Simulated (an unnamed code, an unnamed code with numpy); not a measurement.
## SnO2: Seebeck coefficient, 300 K against p-type doping, fitted and tested on a withheld row

System: SnO2, 4 Sn and 8 O in the cell, space group Imma. Cell as run: a = 5.749, b = 5.749, c = 5.749 Å, angles 112.1, 108.2, 108.2°, 12 atoms. From the study “Band extrema and thermoelectric coefficients of SnO2”.

Method: DFT PBEsol, scalar-relativistic, plane waves, PAW; PAW set soft_1 (unnamed code). Settings shared by all rows: cutoff 600 eV. Semilocal functionals usually give gaps that are too small, and light masses that are too light along with them. Spin–orbit coupling is left out, which can shift and split bands of the heavier elements.

Boltzmann transport in rigid bands with a constant relaxation time, without phonon drag. Mean of the diagonal.

Results; the value marked ? is withheld:

| p-type doping (cm⁻³) | Seebeck coefficient, 300 K (μV/K) |
| --- | --- |
| 1.000e17 | 741.7 |
| 1.000e18 | ? |
| 3.000e18 | 449.2 |
| 1.000e19 | 346.9 |
| 3.000e19 | 256.2 |
| 1.000e20 | 165.1 |
| 3.000e20 | 98.0 |
| 1.000e21 | 51.1 |

**Question.** What Seebeck coefficient, 300 K should the row at p-type doping = 1.000e18 cm⁻³ hold? Fit a suitable law to the other rows.

**Law.** For a non-degenerate semiconductor the Seebeck coefficient moves by (k/e) ln 10 = 198 μV/K for each decade of carriers, a straight line in log10 n. Only rows with |S| over 200 μV/K (a picked bound, near the onset of degeneracy) and past any maximum of |S| are used. In symbols, S = c0 + c1 log10 n, with Seebeck coefficient, 300 K in μV/K.

**Fit.** Least squares on 4 rows: the means are 18.4885 for log10 n and 448.5 for the value; the sums about the means are Sxx = 3.45453 and Sxy = -678.493. So c1 = Sxy/Sxx = -196.407 and c0 = 448.5 − c1 × 18.4885 = 4079.77.

```csv
p-type doping (cm⁻³),log10 n,computed,fit,computed − fit
1.000e17,17,741.7,740.85,0.85
3.000e18,18.477,449.2,450.76,-1.56
1.000e19,19,346.9,348.04,-1.14
3.000e19,19.477,256.2,254.35,1.85
```

The slope is -196 μV/K a decade, 99 % of the non-degenerate 198.

**Prediction.** At p-type doping = 1.000e18 cm⁻³, log10 n = 18, so the law predicts 544.44 μV/K. The computed value is 543.4 μV/K, 1.04 below the prediction (0.2 % of it). The row lies between fitted rows, so this is an interpolation. The miss is smaller than the rms residual of the fit, 1.40.

Measured cost of this study's runs, whether or not they are used above (unnamed code, PBEsol, SnO2, 12 atoms, cutoff 600 eV), all on 4 threads of Arm Neoverse V2, shared host:

| run | k-mesh | dense mesh | runs | wall time |
| --- | --- | --- | --- | --- |
| SCF | 4×4×4 | – | 1 | 3.5 s |
| cell relaxation | 6×6×6 | – | 2 | 35 to 44 s each |
| SCF, dense-mesh levels and bands, from a saved state | 6×6×6 | 8×8×8 | 1 | 27 s |
| SCF and states at listed k-points, from a saved state | 6×6×6 | – | 1 | 23 s |

Each time is that of one step. Some steps read the files of earlier runs, which need not all be listed here.

[Launcher and loader lines and one remark on files are left out of these logs.]

[Logs are printed without paths, hosts, clocks, repeated set-up lines and the standing remarks that a program may print on its own settings, such as how far it seeks lower states.]

[Hosts, paths, dates, database ids (printed as entryN), source tags and the programs' standing remarks are cut or masked in the printed files.]
